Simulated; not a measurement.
# AlN (P6_3mc): Te_N, q = 0

How does the lattice of AlN (P6_3mc) respond to Te_N at charge 0, and which states lie at the filling edge? The model is a cell of 72 host atoms with 1 N taken out and 1 Te put in.

Calculated with an electronic-structure code; plane-wave PAW DFT, r2SCAN; relaxation and single points of a defect supercell.

## (1) Starting point

The cell holds 72 atoms: 36 Al, 35 N and 1 Te. Cell: a = 9.320 Å, b = 9.320 Å, c = 9.956 Å, α = 90.0°, β = 90.0°, γ = 120.0°. It derives from AlN (space group P6_3mc). Nearest the centre at fractional (0.556, 0.444, 0.440): Te35 at 0.00 Å, Al26 at 1.89 Å, Al58 at 1.89 Å, Al34 at 1.89 Å, Al33 at 1.90 Å, N28 at 3.07 Å, N32 at 3.07 Å, N60 at 3.07 Å.

Structure file:

```xyz
72
Lattice="9.3196 0.0000 0.0000 -4.6598 8.0710 0.0000 0.0000 0.0000 9.9565" Properties=species:S:1:pos:R:3 pbc="T T T"
Al    1.5533    0.8968    2.4852
Al    0.0000    1.7936    4.9743
N     1.5533    0.8968    4.3848
N     0.0000    1.7936    1.8957
Al    1.5533    0.8968    7.4634
Al    0.0000    1.7936    9.9525
N     1.5533    0.8968    9.3631
N     0.0000    1.7936    6.8739
Al    0.0000    3.5871    2.4852
Al   -1.5533    4.4839    4.9743
N     0.0000    3.5871    4.3848
N    -1.5533    4.4839    1.8957
Al    0.0000    3.5871    7.4634
Al   -1.5533    4.4839    9.9525
N     0.0000    3.5871    9.3631
N    -1.5533    4.4839    6.8739
Al   -1.5533    6.2774    2.4852
Al   -3.1065    7.1742    4.9743
N    -1.5533    6.2774    4.3848
N    -3.1065    7.1742    1.8957
Al   -1.5533    6.2774    7.4634
Al   -3.1065    7.1742    9.9525
N    -1.5533    6.2774    9.3631
N    -3.1065    7.1742    6.8739
Al    4.6598    0.8968    2.4852
Al    3.1065    1.7936    4.9743
N     4.6598    0.8968    4.3848
N     3.1065    1.7936    1.8957
Al    4.6598    0.8968    7.4634
Al    3.1065    1.7936    9.9525
N     4.6598    0.8968    9.3631
N     3.1065    1.7936    6.8739
Al    3.1065    3.5871    2.4852
Al    1.5533    4.4839    4.9743
Te    3.1065    3.5871    4.3848
N     1.5533    4.4839    1.8957
Al    3.1065    3.5871    7.4634
Al    1.5533    4.4839    9.9525
N     3.1065    3.5871    9.3631
N     1.5533    4.4839    6.8739
Al    1.5533    6.2774    2.4852
Al    0.0000    7.1742    4.9743
N     1.5533    6.2774    4.3848
N     0.0000    7.1742    1.8957
Al    1.5533    6.2774    7.4634
Al    0.0000    7.1742    9.9525
N     1.5533    6.2774    9.3631
N     0.0000    7.1742    6.8739
Al    7.7663    0.8968    2.4852
Al    6.2130    1.7936    4.9743
N     7.7663    0.8968    4.3848
N     6.2130    1.7936    1.8957
Al    7.7663    0.8968    7.4634
Al    6.2130    1.7936    9.9525
N     7.7663    0.8968    9.3631
N     6.2130    1.7936    6.8739
Al    6.2130    3.5871    2.4852
Al    4.6598    4.4839    4.9743
N     6.2130    3.5871    4.3848
N     4.6598    4.4839    1.8957
Al    6.2130    3.5871    7.4634
Al    4.6598    4.4839    9.9525
N     6.2130    3.5871    9.3631
N     4.6598    4.4839    6.8739
Al    4.6598    6.2774    2.4852
Al    3.1065    7.1742    4.9743
N     4.6598    6.2774    4.3848
N     3.1065    7.1742    1.8957
Al    4.6598    6.2774    7.4634
Al    3.1065    7.1742    9.9525
N     4.6598    6.2774    9.3631
N     3.1065    7.1742    6.8739
```

The host's dielectric constants go in as inputs: (4.49, 4.49, 4.72) for the electrons alone, (8.15, 8.15, 9.65) with the ions, computed on the host (DFPT, PBEsol, on the r2SCAN cell), and a cell off the functional's own equilibrium shifts the ionic part.

The cell's shortest repeat is 9.3 Å.

Spin is on, and the cell's moment is fixed at 1 μB.

## (2) Relaxation, r2SCAN

Each atom starts 0.05 Å or so off its site in a random direction: a symmetric start keeps its symmetry, and would miss off-centre moves and Jahn–Teller distortions. Forces are taken at one point at (¼, ¼, ¼). The electron count is odd, so at least one spin is unpaired; this run locks the moment at 1 μB.

The input, q0_M1.relax/input.yaml:

```yaml
crystal:
  lattice:
    - [9.31956554, 9.0e-08, 0.0]
    - [-4.65978284, 8.07098046, 0.0]
    - [0.0, 0.0, 9.95647772]
  atoms:
    - { symbol: Al, position: [0.22222222, 0.11111111, 0.24960167] }
    - { symbol: Al, position: [0.11111111, 0.22222222, 0.49960167] }
    - { symbol: "N", position: [0.22222222, 0.11111111, 0.44039833] }
    - { symbol: "N", position: [0.11111111, 0.22222222, 0.19039833] }
    - { symbol: Al, position: [0.22222222, 0.11111111, 0.74960167] }
    - { symbol: Al, position: [0.11111111, 0.22222222, 0.99960167] }
    - { symbol: "N", position: [0.22222222, 0.11111111, 0.94039833] }
    - { symbol: "N", position: [0.11111111, 0.22222222, 0.69039833] }
    - { symbol: Al, position: [0.22222222, 0.44444444, 0.24960167] }
    - { symbol: Al, position: [0.11111111, 0.55555556, 0.49960167] }
    - { symbol: "N", position: [0.22222222, 0.44444444, 0.44039833] }
    - { symbol: "N", position: [0.11111111, 0.55555556, 0.19039833] }
    - { symbol: Al, position: [0.22222222, 0.44444444, 0.74960167] }
    - { symbol: Al, position: [0.11111111, 0.55555556, 0.99960167] }
    - { symbol: "N", position: [0.22222222, 0.44444444, 0.94039833] }
    - { symbol: "N", position: [0.11111111, 0.55555556, 0.69039833] }
    - { symbol: Al, position: [0.22222222, 0.77777778, 0.24960167] }
    - { symbol: Al, position: [0.11111111, 0.88888889, 0.49960167] }
    - { symbol: "N", position: [0.22222222, 0.77777778, 0.44039833] }
    - { symbol: "N", position: [0.11111111, 0.88888889, 0.19039833] }
    - { symbol: Al, position: [0.22222222, 0.77777778, 0.74960167] }
    - { symbol: Al, position: [0.11111111, 0.88888889, 0.99960167] }
    - { symbol: "N", position: [0.22222222, 0.77777778, 0.94039833] }
    - { symbol: "N", position: [0.11111111, 0.88888889, 0.69039833] }
    - { symbol: Al, position: [0.55555556, 0.11111111, 0.24960167] }
    - { symbol: Al, position: [0.44444444, 0.22222222, 0.49960167] }
    - { symbol: "N", position: [0.55555556, 0.11111111, 0.44039833] }
    - { symbol: "N", position: [0.44444444, 0.22222222, 0.19039833] }
    - { symbol: Al, position: [0.55555556, 0.11111111, 0.74960167] }
    - { symbol: Al, position: [0.44444444, 0.22222222, 0.99960167] }
    - { symbol: "N", position: [0.55555556, 0.11111111, 0.94039833] }
    - { symbol: "N", position: [0.44444444, 0.22222222, 0.69039833] }
    - { symbol: Al, position: [0.55555556, 0.44444444, 0.24960167] }
    - { symbol: Al, position: [0.44444444, 0.55555556, 0.49960167] }
    - { symbol: Te, position: [0.55555556, 0.44444444, 0.44039833] }
    - { symbol: "N", position: [0.44444444, 0.55555556, 0.19039833] }
    - { symbol: Al, position: [0.55555556, 0.44444444, 0.74960167] }
    - { symbol: Al, position: [0.44444444, 0.55555556, 0.99960167] }
    - { symbol: "N", position: [0.55555556, 0.44444444, 0.94039833] }
    - { symbol: "N", position: [0.44444444, 0.55555556, 0.69039833] }
    - { symbol: Al, position: [0.55555556, 0.77777778, 0.24960167] }
    - { symbol: Al, position: [0.44444444, 0.88888889, 0.49960167] }
    - { symbol: "N", position: [0.55555556, 0.77777778, 0.44039833] }
    - { symbol: "N", position: [0.44444444, 0.88888889, 0.19039833] }
    - { symbol: Al, position: [0.55555556, 0.77777778, 0.74960167] }
    - { symbol: Al, position: [0.44444444, 0.88888889, 0.99960167] }
    - { symbol: "N", position: [0.55555556, 0.77777778, 0.94039833] }
    - { symbol: "N", position: [0.44444444, 0.88888889, 0.69039833] }
    - { symbol: Al, position: [0.88888889, 0.11111111, 0.24960167] }
    - { symbol: Al, position: [0.77777778, 0.22222222, 0.49960167] }
    - { symbol: "N", position: [0.88888889, 0.11111111, 0.44039833] }
    - { symbol: "N", position: [0.77777778, 0.22222222, 0.19039833] }
    - { symbol: Al, position: [0.88888889, 0.11111111, 0.74960167] }
    - { symbol: Al, position: [0.77777778, 0.22222222, 0.99960167] }
    - { symbol: "N", position: [0.88888889, 0.11111111, 0.94039833] }
    - { symbol: "N", position: [0.77777778, 0.22222222, 0.69039833] }
    - { symbol: Al, position: [0.88888889, 0.44444444, 0.24960167] }
    - { symbol: Al, position: [0.77777778, 0.55555556, 0.49960167] }
    - { symbol: "N", position: [0.88888889, 0.44444444, 0.44039833] }
    - { symbol: "N", position: [0.77777778, 0.55555556, 0.19039833] }
    - { symbol: Al, position: [0.88888889, 0.44444444, 0.74960167] }
    - { symbol: Al, position: [0.77777778, 0.55555556, 0.99960167] }
    - { symbol: "N", position: [0.88888889, 0.44444444, 0.94039833] }
    - { symbol: "N", position: [0.77777778, 0.55555556, 0.69039833] }
    - { symbol: Al, position: [0.88888889, 0.77777778, 0.24960167] }
    - { symbol: Al, position: [0.77777778, 0.88888889, 0.49960167] }
    - { symbol: "N", position: [0.88888889, 0.77777778, 0.44039833] }
    - { symbol: "N", position: [0.77777778, 0.88888889, 0.19039833] }
    - { symbol: Al, position: [0.88888889, 0.77777778, 0.74960167] }
    - { symbol: Al, position: [0.77777778, 0.88888889, 0.99960167] }
    - { symbol: "N", position: [0.88888889, 0.77777778, 0.94039833] }
    - { symbol: "N", position: [0.77777778, 0.88888889, 0.69039833] }
  host:
    repeats: [3, 3, 2]
    atoms:
      - { symbol: Al, position: [0.66666667, 0.33333333, 0.49920333] }
      - { symbol: Al, position: [0.33333333, 0.66666667, 0.99920333] }
      - { symbol: "N", position: [0.66666667, 0.33333333, 0.88079667] }
      - { symbol: "N", position: [0.33333333, 0.66666667, 0.38079667] }
basis:
  ecutwfc: 500
  xc_grid: 2
hamiltonian:
  xc: r2scan
  pseudopotentials: { kind: paw, paw: { folder: soft_1 } }
kpoints:
  mp_grid: { grid: [1, 1, 1], shift: [0.25, 0.25, 0.25] }
magnetization:
  spin_polarized: true
  initial_magnetization: 1
  spin_locking: { lock_magnetization: hard }
scf:
  occupations: { method: fixed }
  max_iter: 60
output:
  forces: true
  charged_corrections:
    epsilon: [4.49, 4.49, 4.72]
    static_epsilon: [8.15, 8.15, 9.65]
    defect_position: [0.555556, 0.444444, 0.440398]
relax:
  f_tol: 0.02
  max_steps: 80
  random_displacement: { amplitude: 0.05, seed: 6955 }
checkpoint:
  write: "../q0_M1.relax.run"
  compress: false
  write_wavefunctions: true
  write_every: 100000
```

On the command line:

```bash
> dft run input.yaml --threads 4 --pin off --max-ram 7536MiB --backend cpu --events-out ev --progress --plain --runs-dir out
```

Numbers of over 12 decimals in the logs are rounded to 6 here.

Output:

```text
[... repeated set-up lines and file paths are left out, and long positions are rounded to six places ...]
Warning: This run holds its total moment fixed (magnetization.spin_locking.lock_magnetization: hard) and mixes its density by anderson or broyden (scf.mixing.algorithm, typed or taken by auto). [...]
Engine: dft, aarch64-unknown-linux-gnu
Pseudopotentials: kind: paw
Pseudopotential: Al, paw, valence charge 3, recommended cutoff 500 eV (meta_gga), soft_1/Al.paw
Pseudopotential: N, paw, valence charge 5, recommended cutoff 500 eV (meta_gga), soft_1/N.paw
Pseudopotential: Te, paw, valence charge 16, recommended cutoff 500 eV (meta_gga), soft_1/Te.paw
Functional definition: r2SCAN
  parameter k0 = 0.174
  parameter k1 = 0.065
  parameter a1 = 4.9479
  exchange = r2scan_x(k0 = k0, k1 = k1, a1 = a1)
  correlation = r2scan_c
Crystal: 72 atoms, lattice volume = 748.907 Å³
Basis set: ecut = 500 eV, 18913 PW (Γ), exchange–correlation on 144×144×150 points (8 copies of the dense FFT grid, shifted against one another)
Bands: 222, of which v1, the nominal top of the filled ones, is band 150 counted from 1 (149 counted from 0)
Symmetry: 1 space group operations
k-points: 1
Non-local potential: Al, projectors of the file, l = 0: 2, l = 1: 2, l = 2: 1
Non-local potential: N, projectors of the file, l = 0: 2, l = 1: 2, l = 2: 1
Non-local potential: Te, projectors of the file, l = 0: 2, l = 1: 2, l = 2: 2, l = 3: 1
PAW form: soft (Blöchl's): semilocal exchange-correlation on the pseudo side does not see the compensation charge
PAW frozen core: Al, regenerated for the run's functional (the file was generated under x = pbe(κ = 0.804, μ = 0.219515), c = pbe(β = 0.066725))
PAW frozen core: N, regenerated for the run's functional (the file was generated under x = pbe(κ = 0.804, μ = 0.219515), c = pbe(β = 0.066725))
PAW frozen core: Te, regenerated for the run's functional (the file was generated under x = pbe(κ = 0.804, μ = 0.219515), c = pbe(β = 0.066725))
PAW one-centre angular grid: Al, 302 points (default); XC on 160 Gauss nodes
PAW one-centre angular grid: N, 302 points (default); XC on 160 Gauss nodes
PAW one-centre angular grid: Te, 590 points (default); XC on 160 Gauss nodes
Initial density: superposition of atomic densities (chi_scale 0.1, normalization cell, long waves kept (reshape's long-wave potential 0.37 eV rms))
Starting moments: Σ|m| = 1 μB on 72 of 72 sites
Initial wavefunctions: pseudopotential atomic-orbital guess
Functional: x = r2scan, c = r2scan; τ floored in thin density (d = 2e-4 eV/Å³)
SCF iter   1: F=—  HF=-40042.031905 eV  |F-HF|=—  |Δ(HF+E_count)|=         —  Δρ=6.63e-2 (↑6.55e-2 ↓6.63e-2)  dr2=1.60e2  dr2_τ=4.70e0  dr2_m=3.45e-2  M=1.000 μB ∫|m|=1.005 μB  β_m=1.20  ethr=3.10e-3  ⟨swp⟩=6.0  Hψ=1524  notcnv=0  defer=136
preconditioner: auto → Resta (q_TF=auto, 2.341 Å⁻¹)  ε∞=3.3  [insulator: Δε(μ)=0.037 eV  Ē_g=15.219 eV  n_scr=162 (ndim 8)  ℏωp=23.1 eV  f_vac=0.000  ε∞_Penn≈3.3]
spin=Collinear: Resta preconditioning applied to the charge; magnetization (m = ρ↑ − ρ↓) channel mixes plain (no charge-response kernel on spin).
SCF iter   2: F=—  HF=-40011.179572 eV  |F-HF|=—  |Δ(HF+E_count)|=    3.09e1  Δρ=3.44e-2 (↑3.44e-2 ↓3.43e-2)  dr2=4.41e1  dr2_τ=3.65e-1  dr2_m=6.00e-3  M=1.000 μB ∫|m|=1.085 μB  β_m=1.20  ethr=3.10e-3  ⟨swp⟩=3.0  Hψ=766  notcnv=0  defer=139  κ⁻¹=1.0e0(r=1)
SCF iter   3: F=—  HF=-40006.934298 eV  |F-HF|=—  |Δ(HF+E_count)|=    4.25e0  Δρ=1.75e-2 (↑1.75e-2 ↓1.75e-2)  dr2=6.17e0  dr2_τ=5.89e-2  dr2_m=2.49e-3  M=1.000 μB ∫|m|=1.192 μB  β_m=1.20  ethr=3.10e-3  ⟨swp⟩=3.5  Hψ=697  notcnv=0  defer=140  κ⁻¹=6.3e-2(r=2)
SCF iter   4: F=—  HF=-40007.478082 eV  |F-HF|=—  |Δ(HF+E_count)|=   5.44e-1  Δρ=1.14e-2 (↑1.14e-2 ↓1.14e-2)  dr2=2.04e0  dr2_τ=2.85e-2  dr2_m=1.12e-3  M=1.000 μB ∫|m|=1.155 μB  β_m=1.20  ethr=2.06e-3  ⟨swp⟩=3.0  Hψ=398  notcnv=0  defer=141  κ⁻¹=7.5e-3(r=3)
SCF iter   5: F=—  HF=-40007.631274 eV  |F-HF|=—  |Δ(HF+E_count)|=   1.53e-1  Δρ=2.21e-3 (↑2.21e-3 ↓1.64e-3)  dr2=1.46e-1  dr2_τ=8.63e-4  dr2_m=1.97e-3  M=1.000 μB ∫|m|=1.132 μB  β_m=1.20  ethr=6.83e-4  ⟨swp⟩=4.0  Hψ=620  notcnv=0  defer=141  κ⁻¹=1.6e-4(r=4)
SCF iter   6: F=—  HF=-40007.632340 eV  |F-HF|=—  |Δ(HF+E_count)|=   1.07e-3  Δρ=1.79e-3 (↑1.79e-3 ↓1.33e-3)  dr2=1.07e-1  dr2_τ=3.81e-4  dr2_m=7.90e-4  M=1.000 μB ∫|m|=1.123 μB  β_m=1.20  ethr=4.87e-5  ⟨swp⟩=4.0  Hψ=686  notcnv=0  defer=141  κ⁻¹=1.0e-4(r=5)
SCF iter   7: F=—  HF=-40007.626994 eV  |F-HF|=—  |Δ(HF+E_count)|=   5.35e-3  Δρ=1.07e-3 (↑1.07e-3 ↓9.76e-4)  dr2=4.51e-2  dr2_τ=1.10e-4  dr2_m=3.81e-4  M=1.000 μB ∫|m|=1.124 μB  β_m=1.20  ethr=3.57e-5  ⟨swp⟩=4.5  Hψ=720  notcnv=0  defer=141  κ⁻¹=3.8e-5(r=6)
SCF iter   8: F=—  HF=-40007.626853 eV  |F-HF|=—  |Δ(HF+E_count)|=   1.41e-4  Δρ=7.60e-4 (↑7.60e-4 ↓5.32e-4)  dr2=1.71e-2  dr2_τ=5.42e-5  dr2_m=3.14e-4  M=1.000 μB ∫|m|=1.110 μB  β_m=1.20  ethr=1.51e-5  ⟨swp⟩=4.0  Hψ=689  notcnv=0  defer=141  κ⁻¹=1.5e-5(r=7)
SCF iter   9: F=—  HF=-40007.628289 eV  |F-HF|=—  |Δ(HF+E_count)|=   1.44e-3  Δρ=3.48e-4 (↑3.48e-4 ↓3.28e-4)  dr2=4.50e-3  dr2_τ=1.05e-5  dr2_m=3.91e-5  M=1.000 μB ∫|m|=1.116 μB  β_m=1.20  ethr=5.71e-6  ⟨swp⟩=4.5  Hψ=724  notcnv=0  defer=141  κ⁻¹=1.5e-5(r=8)
[...]
relax step   7: F+E_penalty+E_count = -40026.48970080 eV  Δ(F+E_penalty+E_count) = -2.326e-1 eV  max|allowed force component| = 5.974e-1 eV/Å  Δτ_max = 0.1011 Å  (8 SCF iters, dr2 threshold 3.27e-5 eV, accepted)
relax step   8: F+E_penalty+E_count = -40026.54561780 eV  Δ(F+E_penalty+E_count) = -5.592e-2 eV  max|allowed force component| = 4.803e-1 eV/Å  Δτ_max = 0.0424 Å  (7 SCF iters, dr2 threshold 7.45e-5 eV, accepted)
relax step   9: F+E_penalty+E_count = -40026.42418836 eV  Δ(F+E_penalty+E_count) = +1.214e-1 eV  max|allowed force component| = 9.527e-1 eV/Å  Δτ_max = 0.0518 Å  (7 SCF iters, dr2 threshold 1.00e-4 eV, rejected (line search))
relax step  10: F+E_penalty+E_count = -40026.58113990 eV  Δ(F+E_penalty+E_count) = -3.552e-2 eV  max|allowed force component| = 6.131e-2 eV/Å  Δτ_max = 0.0252 Å  (10 SCF iters, accepted)
[...]
relax step  11: F+E_penalty+E_count = -40026.58284433 eV  Δ(F+E_penalty+E_count) = -1.704e-3 eV  max|allowed force component| = 1.840e-2 eV/Å  Δτ_max = 0.0052 Å  (8 SCF iters, accepted)
NSCF: frozen V_eff on 1 k-points
the band table was solved once a step of the walk had ended and its energy, with any forces and stress, was formed, with the checks that follow a solve (2418 applications of the Hamiltonian). They found nothing against the state; [...]
iter 1 solved again at ethr=4.78e-12 eV; its pass at ethr=3.10e-3 eV (dr2=1.43e-8 eV) is discarded
SCF iter   1: F=—  HF=-40026.582844 eV  |F-HF|=—  |Δ(HF+E_count)|=         —  Δρ=9.25e-7 (↑9.23e-7 ↓9.25e-7)  dr2=1.43e-8  dr2_τ=1.54e-10  dr2_m=4.50e-11  M=1.000 μB ∫|m|=1.104 μB  β_m=1.20  ethr=4.78e-12  ⟨swp⟩=1.0  Hψ=1238  notcnv=0
SCF iter   2: F=-40026.582844 eV  HF=-40026.582844 eV  |F-HF|=5.75e-9  |Δ(HF+E_count)|=   4.61e-9  Δρ=6.91e-7 (↑6.88e-7 ↓6.91e-7)  dr2=7.93e-9  dr2_τ=8.63e-11  dr2_m=1.63e-12  M=1.000 μB ∫|m|=1.104 μB  ethr=4.78e-12  ⟨swp⟩=3.0  Hψ=753  notcnv=0
SCF 12 converged in 2 iterations: F = -40026.582844 eV  dr2 = 7.93e-9
NSCF: frozen V_eff on 1 k-points
the band table was solved once a step of the walk had ended and its energy, with any forces and stress, was formed, with the checks that follow a solve (1599 applications of the Hamiltonian). They found nothing against the state; [...]
SCF converged after 2 iterations
Stability not checked: this state was not tested for a lower state beside it, because the mixer in use, unlike msr1, does not test its closes by its own steps (another_mixer; see scf.mixing.algorithm and scf.lower_state_search)
Magnetization: 1.0000 μB (150.0000 up, 149.0000 down)
Absolute magnetization: 1.1106 μB (∫|ρ↑−ρ↓|, with the PAW one-centre terms)
Spin contamination: 0.0035 ħ² per cell (⟨S²⟩ above its minimum at these occupations)
Per-site moments (μB) at R_I (Å): [(0.00113932, 0.772202), (0.00165658, 0.763336), (0.051730, 0.763336), [... 69 left out ...]
Free energy (F): -40026.582844 eV
Harris-Foulkes:  -40026.582844 eV  (|F-HF|=5.75e-9)
Internal energy: -40026.582844 eV  (E = F + TS)
E sigma→0 (E₀):  -40026.582844 eV
Fermi energy:    11.074493 (↑ 11.074493, ↓ 7.981796) eV
--- Per-component energies (eV) ---
  E_band       = 258.753625
  E_kinetic    = 5760.664589
  E_local      = -9048.490606  (includes V_loc(G=0)·N_el)
  E_nonlocal   = 1613.950585
  E_hartree    = 3639.091720
  E_xc         = -3533.497657
  E_vxc        = -4286.210014  (∫ρ·V_xc dr)
  E_paw        = -26354.870485  (= ΣΔE_a)
  E_vpaw       = -1287.786977  (= ΣTr[D̂ρ^β])
  E_aug_tail   = 0.000257  (compensation charges beyond the density's cutoff)
  E_vtau       = 228.442108  (kinetic-family band-sum trace: ∫τ·v_τ [+ j·A + Jᵃ·Aᵃ] dr)
  E_ewald      = -12100.517461
  E_core_change = -2.913786  (= ΣΔE_core)
  E_smearing   = -0.000000  (= −TS)
  E_closure    = 0.000000  (closes the sum)
  Σ components = -40026.582844   (vs F -40026.582844, Δ=0.00e0)
--- Forces (eV/Å), atoms counted from 1 ---
  atom   1  Al     0.00384980     0.00604719     0.00198244
  atom   2  Al     0.00419152     0.00395003    -0.00540891
  [... 23 atoms left out ...]
  atom  26  Al     0.00947442     0.01430412    -0.01286217
  [... 1 atom left out ...]
  atom  28  N      0.00024887     0.00410105     0.01551606
  [... 3 atoms left out ...]
  atom  32  N     -0.00272623    -0.01235363    -0.00906484
  atom  33  Al    -0.00210938    -0.00554979    -0.00266100
  atom  34  Al    -0.00600283     0.00246554    -0.00227414
  atom  35  Te    -0.01077536    -0.01069316    -0.01840544
  [... 4 atoms left out ...]
  atom  40  N      0.00205070    -0.00202725     0.00691605
  [... 17 atoms left out ...]
  atom  58  Al    -0.00465390    -0.00958373    -0.00514480
  [... 1 atom left out ...]
  atom  60  N     -0.00235719    -0.00184419    -0.00001384
  [... 3 atoms left out ...]
  atom  64  N      0.00393069     0.00362820     0.00812674
  [... 8 atoms left out ...]
  max |Σ_I F_I| component: 3.52e-3 eV/Å
--- Band table (eV) ---
  k-point 0 ↑: bands = ["-27.6567", "-27.6432", "-27.6360", "-27.6118", [... 214 left out ...] "18.2778", "18.3430", "18.4663", "18.6293"]
  k-point 0 ↓: bands = ["-27.6568", "-27.6432", "-27.6360", "-27.6120", [... 214 left out ...] "18.3003", "18.3638", "18.4924", "18.6474"]
--- Relaxed structure (11 steps of the walk, 10 accepted, 0 SCFs on fresh bases) ---
  F+E_penalty+E_count = -40026.58284433 eV   max|allowed force component| = 1.840e-2 eV/Å
  atoms:
    - { symbol: Al, position: [0.222396, 0.111349, 0.246678] }
    - { symbol: Al, position: [0.110458, 0.221900, 0.498727] }
    [... 23 atoms left out ...]
    - { symbol: Al, position: [0.410092, 0.154018, 0.522386] }
    [... 1 atom left out ...]
    - { symbol: N, position: [0.439821, 0.212787, 0.175292] }
    [... 3 atoms left out ...]
    - { symbol: N, position: [0.442746, 0.218922, 0.707430] }
    - { symbol: Al, position: [0.555249, 0.443964, 0.184269] }
    - { symbol: Al, position: [0.422220, 0.580990, 0.517415] }
    - { symbol: Te, position: [0.550211, 0.434114, 0.431481] }
    [... 4 atoms left out ...]
    - { symbol: N, position: [0.441480, 0.558623, 0.702175] }
    [... 17 atoms left out ...]
    - { symbol: Al, position: [0.825548, 0.581783, 0.517399] }
    [... 1 atom left out ...]
    - { symbol: N, position: [0.786957, 0.560238, 0.178884] }
    [... 3 atoms left out ...]
    - { symbol: N, position: [0.784074, 0.558889, 0.702236] }
    [... 8 atoms left out ...]
```

Elapsed: 7.7 min, on 4 threads of Arm Neoverse V1, shared host; peak memory 2.7 GiB.

[end of part 1 of 2]

[Logs are printed without paths, hosts, clocks, repeated set-up lines and the standing remarks that a program may print on its own settings, such as how far it seeks lower states.]

[Hosts, paths, dates, database ids (printed as entryN), source tags and the programs' standing remarks are cut or masked in the printed files.]

[A defect's name tells the site on which it was built; relaxed atoms can leave that site.]

[For some hosts the program warned that the k-mesh of the response run may be too coarse for force constants and the static dielectric constant; such warnings are not shown here.]
